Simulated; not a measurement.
# B (R-3m): the host for defect calculations

Before any defect goes in: B (R-3m) at rest, and how it screens a charge.

Method: plane-wave PAW DFPT, PBEsol; dielectric tensors, Born charges and zone-centre modes of the host; PAW set soft_1, in the first sound run; inputs show where later runs differ.

### 1. The starting structure

The structure is trigonal, space group R-3m (No. 166). Conventional cell: a = 4.876 Å, b = 4.876 Å, c = 12.499 Å, α = 90.00°, β = 90.00°, γ = 120.00°. B has 6 B at 1.67 to 1.79 Å nearest. Nearest to B lie 5 B at 1.77 to 1.79 Å.

### 2. Dielectric tensors of the host

The response to a uniform electric field gives the electronic dielectric tensor.

The input, eps/input.yaml:

```yaml
crystal:
  lattice:
    - [2.4381439251, 1.4076630515, 4.1664330857]
    - [-2.4381439251, 1.4076630515, 4.1664330857]
    - [0.0, -2.8153261029, 4.1664330857]
  atoms:
    - { symbol: B, position: [0.010617143, 0.6538230172, 0.010617143] }
    - { symbol: B, position: [0.010617143, 0.010617143, 0.6538230172] }
    - { symbol: B, position: [0.6538230172, 0.010617143, 0.010617143] }
    - { symbol: B, position: [0.3461769828, 0.989382857, 0.989382857] }
    - { symbol: B, position: [0.989382857, 0.3461769828, 0.989382857] }
    - { symbol: B, position: [0.989382857, 0.989382857, 0.3461769828] }
    - { symbol: B, position: [0.2215883464, 0.6298081194, 0.2215883464] }
    - { symbol: B, position: [0.2215883464, 0.2215883464, 0.6298081194] }
    - { symbol: B, position: [0.6298081194, 0.2215883464, 0.2215883464] }
    - { symbol: B, position: [0.3701918806, 0.7784116536, 0.7784116536] }
    - { symbol: B, position: [0.7784116536, 0.3701918806, 0.7784116536] }
    - { symbol: B, position: [0.7784116536, 0.7784116536, 0.3701918806] }
basis:
  ecutwfc: 420
hamiltonian:
  xc: pbesol
  pseudopotentials: { kind: paw, paw: { folder: soft_1 }, xc_functional: pbe }
kpoints:
  mp_grid: { grid: [6, 6, 6] }
scf:
  occupations: { method: fixed }
  max_iter: 100
phonons:
  method: dfpt
  dielectric: true
  rigid_motions: translations
```

On the command line:

```console
dft run input.yaml --threads 4 --pin off --max-ram 7536MiB --backend cpu --events-out ev --progress --plain --runs-dir out
```

Numbers of over 12 decimals in the logs are rounded to 6 here.

Output:

```text
[... repeated set-up lines and file paths are left out, and long positions are rounded to six places ...]
Engine: dft, aarch64-unknown-linux-gnu
Pseudopotentials: kind: paw
Pseudopotential: B, paw, valence charge 3, recommended cutoff 420 eV (normal), soft_1/B.paw
Functional definition: PBEsol
  exchange = pbesol_x
  correlation = pbesol_c
Crystal: 12 atoms, lattice volume = 85.797 Å³
Basis set: ecut = 420 eV, 1693 PW (Γ), exchange–correlation on 72×72×72 points (8 copies of the dense FFT grid, shifted against one another)
Bands: 30, of which v1, the nominal top of the filled ones, is band 18 counted from 1 (17 counted from 0)
Symmetry: 12 space group operations
k-points: 112 of 216 (irreducible under 1 space group operation, time reversal used)
Non-local potential: B, projectors of the file, l = 0: 2, l = 1: 2, l = 2: 1
PAW form: soft (Blöchl's): semilocal exchange-correlation on the pseudo side does not see the compensation charge
PAW frozen core: B, regenerated for the run's functional, and the local potential with it (the file was generated under x = pbe(κ = 0.804, μ = 0.219515), c = pbe(β = 0.066725))
PAW one-centre angular grid: B, 110 points (default); XC on 64 Gauss nodes
Initial density: superposition of atomic densities (chi_scale 0.1, normalization cell)
Initial wavefunctions: pseudopotential atomic-orbital guess
Functional: x = pbesol(κ = 0.804, μ = 0.123457), c = pbesol(β = 0.046)
SCF iter   1: F=—  HF=-1836.366046 eV  |F-HF|=—  |Δ(HF+E_count)|=         —  Δρ=9.48e-2  dr2=1.18e1  ethr=3.10e-3  ⟨swp⟩=5.0  Hψ=15460  notcnv=0  defer=1049
preconditioner: auto → none  [insulator: Δε(μ)=1.844 eV  Ē_g=12.943 eV  n_scr=14 (ndim 8)  ℏωp=24.1 eV  f_vac=0.000  ε∞_Penn≈4.5]
SCF iter   2: F=—  HF=-1832.428251 eV  |F-HF|=—  |Δ(HF+E_count)|=    3.94e0  Δρ=3.51e-2  dr2=1.24e0  ethr=3.10e-3  ⟨swp⟩=3.0  Hψ=7255  notcnv=0  defer=1045
SCF iter   3: F=—  HF=-1832.086550 eV  |F-HF|=—  |Δ(HF+E_count)|=   3.42e-1  Δρ=1.45e-2  dr2=2.03e-1  ethr=3.10e-3  ⟨swp⟩=2.8  Hψ=6307  notcnv=0  defer=1064
SCF iter   4: F=—  HF=-1832.037051 eV  |F-HF|=—  |Δ(HF+E_count)|=   4.95e-2  Δρ=3.16e-3  dr2=1.30e-2  ethr=5.64e-4  ⟨swp⟩=2.1  Hψ=4328  notcnv=0  defer=1117
SCF iter   5: F=—  HF=-1832.034151 eV  |F-HF|=—  |Δ(HF+E_count)|=   2.90e-3  Δρ=9.11e-4  dr2=3.60e-4  ethr=3.61e-5  ⟨swp⟩=2.3  Hψ=5613  notcnv=0  defer=1116
SCF iter   6: F=—  HF=-1832.034289 eV  |F-HF|=—  |Δ(HF+E_count)|=   1.38e-4  Δρ=9.85e-5  dr2=3.45e-6  ethr=9.99e-7  ⟨swp⟩=2.5  Hψ=4983  notcnv=0  defer=1116
SCF iter   7: F=—  HF=-1832.034295 eV  |F-HF|=—  |Δ(HF+E_count)|=   5.98e-6  Δρ=1.50e-5  dr2=7.01e-8  ethr=9.57e-9  ⟨swp⟩=2.0  Hψ=4466  notcnv=0  defer=1085
SCF iter   8: F=—  HF=-1832.034295 eV  |F-HF|=—  |Δ(HF+E_count)|=   1.25e-7  Δρ=1.85e-6  dr2=1.17e-9  ethr=1.95e-10  ⟨swp⟩=2.1  Hψ=4465  notcnv=0  defer=1085
SCF iter   9: F=-1832.034295 eV  HF=-1832.034295 eV  |F-HF|=1.02e-11  |Δ(HF+E_count)|=   1.39e-9  Δρ=1.15e-7  dr2=9.19e-12  ethr=1.00e-12  ⟨swp⟩=14.8  Hψ=24836  notcnv=0
SCF 1 converged in 9 iterations: F = -1832.034295 eV  dr2 = 9.19e-12
  greatest PAW one-centre occupation: 0.546 electrons in one spin orbital (limit 2), on the B atom at site 4 (counted from 0), in its partial waves of l = 0
NSCF: frozen V_eff on 6 k-points
DFPT response loops at Γ: preconditioner auto → none (the input reference at scf.mixing.eps_inf says where Resta's filter doesn't serve); β = 0.50; Broyden in place of MSR1
── the response to a field inside a basis, on 6×6×6 k-points: an SCF that follows is theirs, and a resumed run solves both again ──
Bands: 19, of which v1, the nominal top of the filled ones, is band 18 counted from 1 (17 counted from 0)
k-points: 28 of 216
Initial density: handed on by an earlier stage of this run
Initial wavefunctions: pseudopotential atomic-orbital guess (no wavefunctions were taken with the density)
Eigensolver: Dense (28 Hₖ)
SCF iter   1: F=—  HF=-1832.023715 eV  |F-HF|=—  |Δ(HF+E_count)|=         —  Δρ=1.61e-4  dr2=3.66e-6  ethr=1.00e-1
SCF iter   2: F=—  HF=-1832.023718 eV  |F-HF|=—  |Δ(HF+E_count)|=   3.02e-6  Δρ=8.09e-5  dr2=9.19e-7  ethr=1.02e-8
SCF iter   3: F=-1832.023719 eV  HF=-1832.023719 eV  |F-HF|=3.73e-9  |Δ(HF+E_count)|=   1.05e-6  Δρ=1.49e-6  dr2=4.58e-9  ethr=2.55e-9
SCF 1 converged in 3 iterations: F = -1832.023719 eV  dr2 = 4.58e-9
DFPT response loops at Γ: mixed as the last ones told, above
WARN: field response: ε∞ stands inside a basis, on 6×6×6 points; [...]
SCF converged after 9 iterations
Free energy (F): -1832.034295 eV
Harris-Foulkes:  -1832.034295 eV  (|F-HF|=1.02e-11)
Internal energy: -1832.034295 eV  (E = F + TS)
E sigma→0 (E₀):  -1832.034295 eV
Fermi energy:    9.231273 eV
--- Per-component energies (eV) ---
  E_band       = 95.094658
  E_kinetic    = 604.670349
  E_local      = -325.308128  (includes V_loc(G=0)·N_el)
  E_nonlocal   = 94.087546
  E_hartree    = 109.808787
  E_xc         = -394.797390
  E_vxc        = -466.504955  (∫ρ·V_xc dr)
  E_paw        = -900.611721  (= ΣΔE_a)
  E_vpaw       = -31.467787  (= ΣTr[D̂ρ^β])
  E_aug_tail   = 0.000081  (compensation charges beyond the density's cutoff)
  E_ewald      = -1020.060350
  E_core_change = 0.176531  (= ΣΔE_core)
  E_smearing   = -0.000000  (= −TS)
  E_closure    = -0.000000  (closes the sum)
  Σ components = -1832.034295   (vs F -1832.034295, Δ=0.00e0)
--- Band table (eV; the first three rows and the last of 112) ---
  k-point 0: bands = ["-7.1023", "-1.2850", "-1.0279", "-1.0279", [... 22 left out ...] "18.3047", "19.0345", "19.0345", "19.4465"]
  k-point 1: bands = ["-6.9448", "-2.2129", "-1.3693", "-1.2803", [... 22 left out ...] "17.6703", "17.7203", "18.2207", "18.8476"]
  [... further k-points left out ...]
--- Phonons (Γ-DFPT): 4 representative perturbations + reference, on 112 of 216 k-points (Σ response iterations 12) ---
  k mesh reduced under 1 symmetry operation, with k and −k counted as one. Each operation leaves every solved perturbation unchanged. A smaller set is not considered because the run solves the response to a homogeneous field
  ASR residual: 2.217e-5 → 0.000e0 eV/Å²; symmetrization residual: 1.103e-6 eV/Å²
  ASR residual per site (eV/Å²): 1.20e-5 1.76e-5 1.20e-5 1.20e-5 1.20e-5 1.76e-5 1.47e-5 2.22e-5 1.47e-5 1.47e-5 1.47e-5 2.22e-5
  Γ frequencies (cm⁻¹): 0.00 0.00 0.00 489.77 489.94 511.69 511.69 564.99 564.99 598.85 598.85 602.85 602.85 701.87 706.80 706.80 723.23 723.23 725.44 781.09 781.09 798.35 804.39 804.39 806.38 808.08 813.51 813.51 825.70 882.37 882.37 938.69 940.61 1126.42 [...]
  ε∞ (high-frequency dielectric tensor):
       10.400998     0.000000     0.000000
        0.000000    10.400998    -0.000000
        0.000000    -0.000000     7.740906
  ε⁰ (static dielectric tensor: ions relaxed, cell fixed):
       10.574997    -0.000000     0.000000
       -0.000000    10.574997    -0.000000
        0.000000    -0.000000     7.780951
  ε⁰ − ε∞ (ionic part):
        0.173999    -0.000000     0.000000
       -0.000000     0.173999    -0.000000
        0.000000    -0.000000     0.040046
  softest optical mode at Γ: 489.77 cm⁻¹; the repairs (sum rule, projections) moved no ω² at Γ by more than (1.28 cm⁻¹)²
  Born effective charges Z* (e; rows j = field, columns β = displacement):
    site 0:
        -0.26245   -0.03316   -0.01907
        -0.03316   -0.30074    0.01101
        -0.27059    0.15623    0.04136
    site 1:
        -0.31988   -0.00000   -0.00000
         0.00000   -0.24330   -0.02202
         0.00000   -0.31245    0.04136
    site 2:
        -0.26245    0.03316    0.01907
         0.03316   -0.30074    0.01101
         0.27059    0.15623    0.04136
    site 3:
        -0.26245    0.03316    0.01907
         0.03316   -0.30074    0.01101
         0.27059    0.15623    0.04136
    site 4:
        -0.26245   -0.03316   -0.01907
        -0.03316   -0.30074    0.01101
        -0.27059    0.15623    0.04136
    site 5:
        -0.31988    0.00000    0.00000
         0.00000   -0.24330   -0.02202
         0.00000   -0.31245    0.04136
    site 6:
         0.46357   -0.31518    0.02821
        -0.31518    0.09962   -0.01629
        -0.05521    0.03188   -0.04136
    site 7:
        -0.08235    0.00000   -0.00000
         0.00000    0.64554    0.03258
         0.00000   -0.06375   -0.04136
    site 8:
         0.46357    0.31518   -0.02821
         0.31518    0.09962   -0.01629
         0.05521    0.03188   -0.04136
    site 9:
         0.46357    0.31518   -0.02821
         0.31518    0.09962   -0.01629
         0.05521    0.03188   -0.04136
    site 10:
         0.46357   -0.31518    0.02821
[...]
site 11:
[...]
Z* charge neutrality: 8.277e-3 e pre-enforcement
  solved inside a basis spanned on kpoints, on 6×6×6 k-points, its susceptibility summed on 10×10×10: ε∞ is read to err by 4.2e-2, Z* by 5.0e-3 e (field_mesh: kpoints solves on kpoints); Z* is corrected for what the basis lacks
  optical modes at Γ without the LO–TO term, one row a degenerate level:
      ω (cm⁻¹)  modes    IR ((D/Å)²/amu)
[...]
optical modes at Γ + LO–TO along q̂ = [1.0000, 0.0000, 0.0000]:
      ω (cm⁻¹)  modes    IR ((D/Å)²/amu)
[...]
optical modes at Γ + LO–TO along q̂ = [0.0000, 1.0000, 0.0000]:
      ω (cm⁻¹)  modes    IR ((D/Å)²/amu)
[...]
optical modes at Γ + LO–TO along q̂ = [0.0000, 0.0000, 1.0000]:
      ω (cm⁻¹)  modes    IR ((D/Å)²/amu)
[...]
781.09      2             0.0000
        798.35      1             0.0000
        804.39      2             0.1043
        806.74      1             0.1795
        808.08      1             0.0000
        813.51      2             2.8981
        825.75      1             0.0250
        882.37      2             0.0000
        940.61      1             0.0000
        940.63      1             1.1415
       1126.42      2             0.0000
       1179.98      1             0.0000
```

Run time: 78 s. Hardware: 4 threads of Arm Neoverse V1, shared host; peak memory 1.4 GiB; 4.9 min of CPU time.

Electronic dielectric tensor:

```
10.40  0.00  0.00
 0.00 10.40  0.00
 0.00  0.00  7.74
```

Static dielectric tensor:

```
10.57  0.00  0.00
 0.00 10.57  0.00
 0.00  0.00  7.78
```

The principal values of the electronic dielectric tensor are 7.74, 10.40 and 10.40. The principal values of the static dielectric tensor are 7.78, 10.57 and 10.57.

### 3. Primitive cell on a dense mesh

A dense mesh gives the host's converged energy, against which the supercell's sampling is tested.

This step: plane-wave PAW DFT, PBEsol; single point of the host's primitive cell on a dense mesh; PAW set soft_1.

dense/input.yaml, as its differences from eps/input.yaml of step 2:

```diff
@@ -20,2 +20,3 @@
   ecutwfc: 420
+  xc_grid: 2
 hamiltonian:
@@ -24,9 +25,5 @@
 kpoints:
-  mp_grid: { grid: [6, 6, 6] }
+  mp_grid: { grid: [7, 7, 7] }
 scf:
-  occupations: { method: fixed }
-  max_iter: 100
-phonons:
-  method: dfpt
-  dielectric: true
-  rigid_motions: translations
+  occupations: { method: fermi_dirac, width: 0.01 }
+  max_iter: 80
```

Output:

```text
[...]
Crystal: 12 atoms, lattice volume = 85.797 Å³
Basis set: ecut = 420 eV, 1693 PW (Γ), exchange–correlation on 72×72×72 points (8 copies of the dense FFT grid, shifted against one another)
Bands: 30, of which v1, the nominal top of the filled ones, is band 18 counted from 1 (17 counted from 0)
Symmetry: 12 space group operations
[...]
k-points: 44 of 343
[...]
SCF iter   1: F=—  HF=-1836.366244 eV  |F-HF|=—  |Δ(HF+E_count)|=         —  Δρ=9.48e-2  dr2=1.18e1  ethr=3.10e-3  ⟨swp⟩=6.9  Hψ=6613  notcnv=0  defer=72
[...]
SCF iter   5: F=—  HF=-1832.033897 eV  |F-HF|=—  |Δ(HF+E_count)|=   2.96e-3  Δρ=9.17e-4  dr2=3.59e-4  ethr=3.68e-5  ⟨swp⟩=2.5  Hψ=2203  notcnv=0  defer=103
automatic band count: iteration 5 solves 26 bands in place of 30: the levels show a gap, and the empty bands left out lie too high to hold charge; the band table lists the bands solved (type scf.n_extra_bands for more)
SCF iter   6: F=—  HF=-1832.034038 eV  |F-HF|=—  |Δ(HF+E_count)|=   1.40e-4  Δρ=9.97e-5  dr2=3.74e-6  ethr=9.97e-7  ⟨swp⟩=2.2  Hψ=2009  notcnv=0  defer=103
[...]
SCF iter   8: F=-1832.034046 eV  HF=-1832.034046 eV  |F-HF|=1.10e-9  |Δ(HF+E_count)|=   1.18e-7  Δρ=1.70e-6  dr2=9.62e-10  ethr=2.06e-10  ⟨swp⟩=1.0  Hψ=2988  notcnv=0
SCF 1 converged in 8 iterations: F = -1832.034046 eV  dr2 = 9.62e-10
[...]
SCF converged after 8 iterations
Free energy (F): -1832.034046 eV
[...]
Internal energy: -1832.034046 eV  (E = F + TS)
E sigma→0 (E₀):  -1832.034046 eV
Fermi energy:    9.893785 eV
[...]
```

The job ended after 2 s (4 threads; peak memory 0.4 GiB; 7.4 s of CPU time).

### 4. Self-consistent run

This step: plane-wave PAW DFT, PBEsol; single point of the defect-free supercell, a test of its k-points; PAW set soft_1.

System of this step: B (R-3m). The cell holds 96 atoms: 96 B. Its edges and angles: a = 10.057 Å, b = 10.057 Å, c = 10.057 Å, α = 58.0°, β = 58.0°, γ = 58.0°.

The input, pristine.sampling/input.yaml:

```yaml
crystal:
  lattice:
    - [4.8762878501, 2.8153261029, 8.3328661714]
    - [-4.8762878501, 2.8153261029, 8.3328661714]
    - [0.0, -5.6306522058, 8.3328661714]
  atoms:
    - { symbol: B, position: [0.0053085715, 0.3269115086, 0.0053085715] }
    - { symbol: B, position: [0.0053085715, 0.0053085715, 0.3269115086] }
    - { symbol: B, position: [0.3269115086, 0.0053085715, 0.0053085715] }
    - { symbol: B, position: [0.1730884914, 0.4946914285, 0.4946914285] }
    - { symbol: B, position: [0.4946914285, 0.1730884914, 0.4946914285] }
    - { symbol: B, position: [0.4946914285, 0.4946914285, 0.1730884914] }
    - { symbol: B, position: [0.1107941732, 0.3149040597, 0.1107941732] }
    - { symbol: B, position: [0.1107941732, 0.1107941732, 0.3149040597] }
    - { symbol: B, position: [0.3149040597, 0.1107941732, 0.1107941732] }
    - { symbol: B, position: [0.1850959403, 0.3892058268, 0.3892058268] }
    - { symbol: B, position: [0.3892058268, 0.1850959403, 0.3892058268] }
    - { symbol: B, position: [0.3892058268, 0.3892058268, 0.1850959403] }
    - { symbol: B, position: [0.0053085715, 0.3269115086, 0.5053085715] }
    - { symbol: B, position: [0.0053085715, 0.0053085715, 0.8269115086] }
    - { symbol: B, position: [0.3269115086, 0.0053085715, 0.5053085715] }
    - { symbol: B, position: [0.1730884914, 0.4946914285, 0.9946914285] }
    - { symbol: B, position: [0.4946914285, 0.1730884914, 0.9946914285] }
    - { symbol: B, position: [0.4946914285, 0.4946914285, 0.6730884914] }
    - { symbol: B, position: [0.1107941732, 0.3149040597, 0.6107941732] }
    - { symbol: B, position: [0.1107941732, 0.1107941732, 0.8149040597] }
    - { symbol: B, position: [0.3149040597, 0.1107941732, 0.6107941732] }
    - { symbol: B, position: [0.1850959403, 0.3892058268, 0.8892058268] }
    - { symbol: B, position: [0.3892058268, 0.1850959403, 0.8892058268] }
    - { symbol: B, position: [0.3892058268, 0.3892058268, 0.6850959403] }
    - { symbol: B, position: [0.0053085715, 0.8269115086, 0.0053085715] }
    - { symbol: B, position: [0.0053085715, 0.5053085715, 0.3269115086] }
    - { symbol: B, position: [0.3269115086, 0.5053085715, 0.0053085715] }
    - { symbol: B, position: [0.1730884914, 0.9946914285, 0.4946914285] }
    - { symbol: B, position: [0.4946914285, 0.6730884914, 0.4946914285] }
    - { symbol: B, position: [0.4946914285, 0.9946914285, 0.1730884914] }
[... 60 atom lines left out ...]
    - { symbol: B, position: [0.6107941732, 0.8149040597, 0.6107941732] }
    - { symbol: B, position: [0.6107941732, 0.6107941732, 0.8149040597] }
    - { symbol: B, position: [0.8149040597, 0.6107941732, 0.6107941732] }
    - { symbol: B, position: [0.6850959403, 0.8892058268, 0.8892058268] }
    - { symbol: B, position: [0.8892058268, 0.6850959403, 0.8892058268] }
    - { symbol: B, position: [0.8892058268, 0.8892058268, 0.6850959403] }
basis:
  ecutwfc: 420
  xc_grid: 2
hamiltonian:
  xc: pbesol
  pseudopotentials: { kind: paw, paw: { folder: soft_1 }, xc_functional: pbe }
kpoints:
  mp_grid: { grid: [1, 1, 1], shift: [0.25, 0.25, 0.25] }
scf:
  occupations: { method: fermi_dirac, width: 0.01 }
  max_iter: 80
```

Output:

```text
[...]
Crystal: 96 atoms, lattice volume = 686.379 Å³
Basis set: ecut = 420 eV, 13449 PW (Γ), exchange–correlation on 144×144×144 points (8 copies of the dense FFT grid, shifted against one another)
Bands: 240, of which v1, the nominal top of the filled ones, is band 144 counted from 1 (143 counted from 0)
Symmetry: 96 space group operations
[...]
k-points: 1
[...]
SCF iter   1: F=—  HF=-14689.562908 eV  |F-HF|=—  |Δ(HF+E_count)|=         —  Δρ=9.48e-2  dr2=9.40e1  ethr=3.10e-3  ⟨swp⟩=5.0  Hψ=1076  notcnv=0  defer=25
[...]
SCF iter   8: F=-14655.379404 eV  HF=-14655.379404 eV  |F-HF|=1.03e-9  |Δ(HF+E_count)|=   2.97e-7  Δρ=9.45e-7  dr2=6.11e-9  ethr=1.71e-10  ⟨swp⟩=1.0  Hψ=446  notcnv=0
SCF 1 converged in 8 iterations: F = -14655.379404 eV  dr2 = 6.11e-9
[...]
SCF converged after 8 iterations
Free energy (F): -14655.379404 eV
[...]
Internal energy: -14655.379404 eV  (E = F + TS)
E sigma→0 (E₀):  -14655.379404 eV
Fermi energy:    9.897005 eV
[...]
```

Wall time 7 s (4 threads); peak memory 1.4 GiB.

Numbers from this step:

| Property | Result |
| --- | --- |
| energy over dense mesh | 0.009302 eV/atom |

[end of part 1 of 3]

[Logs are printed without paths, hosts, clocks, repeated set-up lines and the standing remarks that a program may print on its own settings, such as how far it seeks lower states.]

[Hosts, paths, dates, database ids (printed as entryN), source tags and the programs' standing remarks are cut or masked in the printed files.]

[Runs of the host that timed out are not shown.]

[For some hosts the program warned that the k-mesh of the response run may be too coarse for force constants and the static dielectric constant; such warnings are not always shown.]
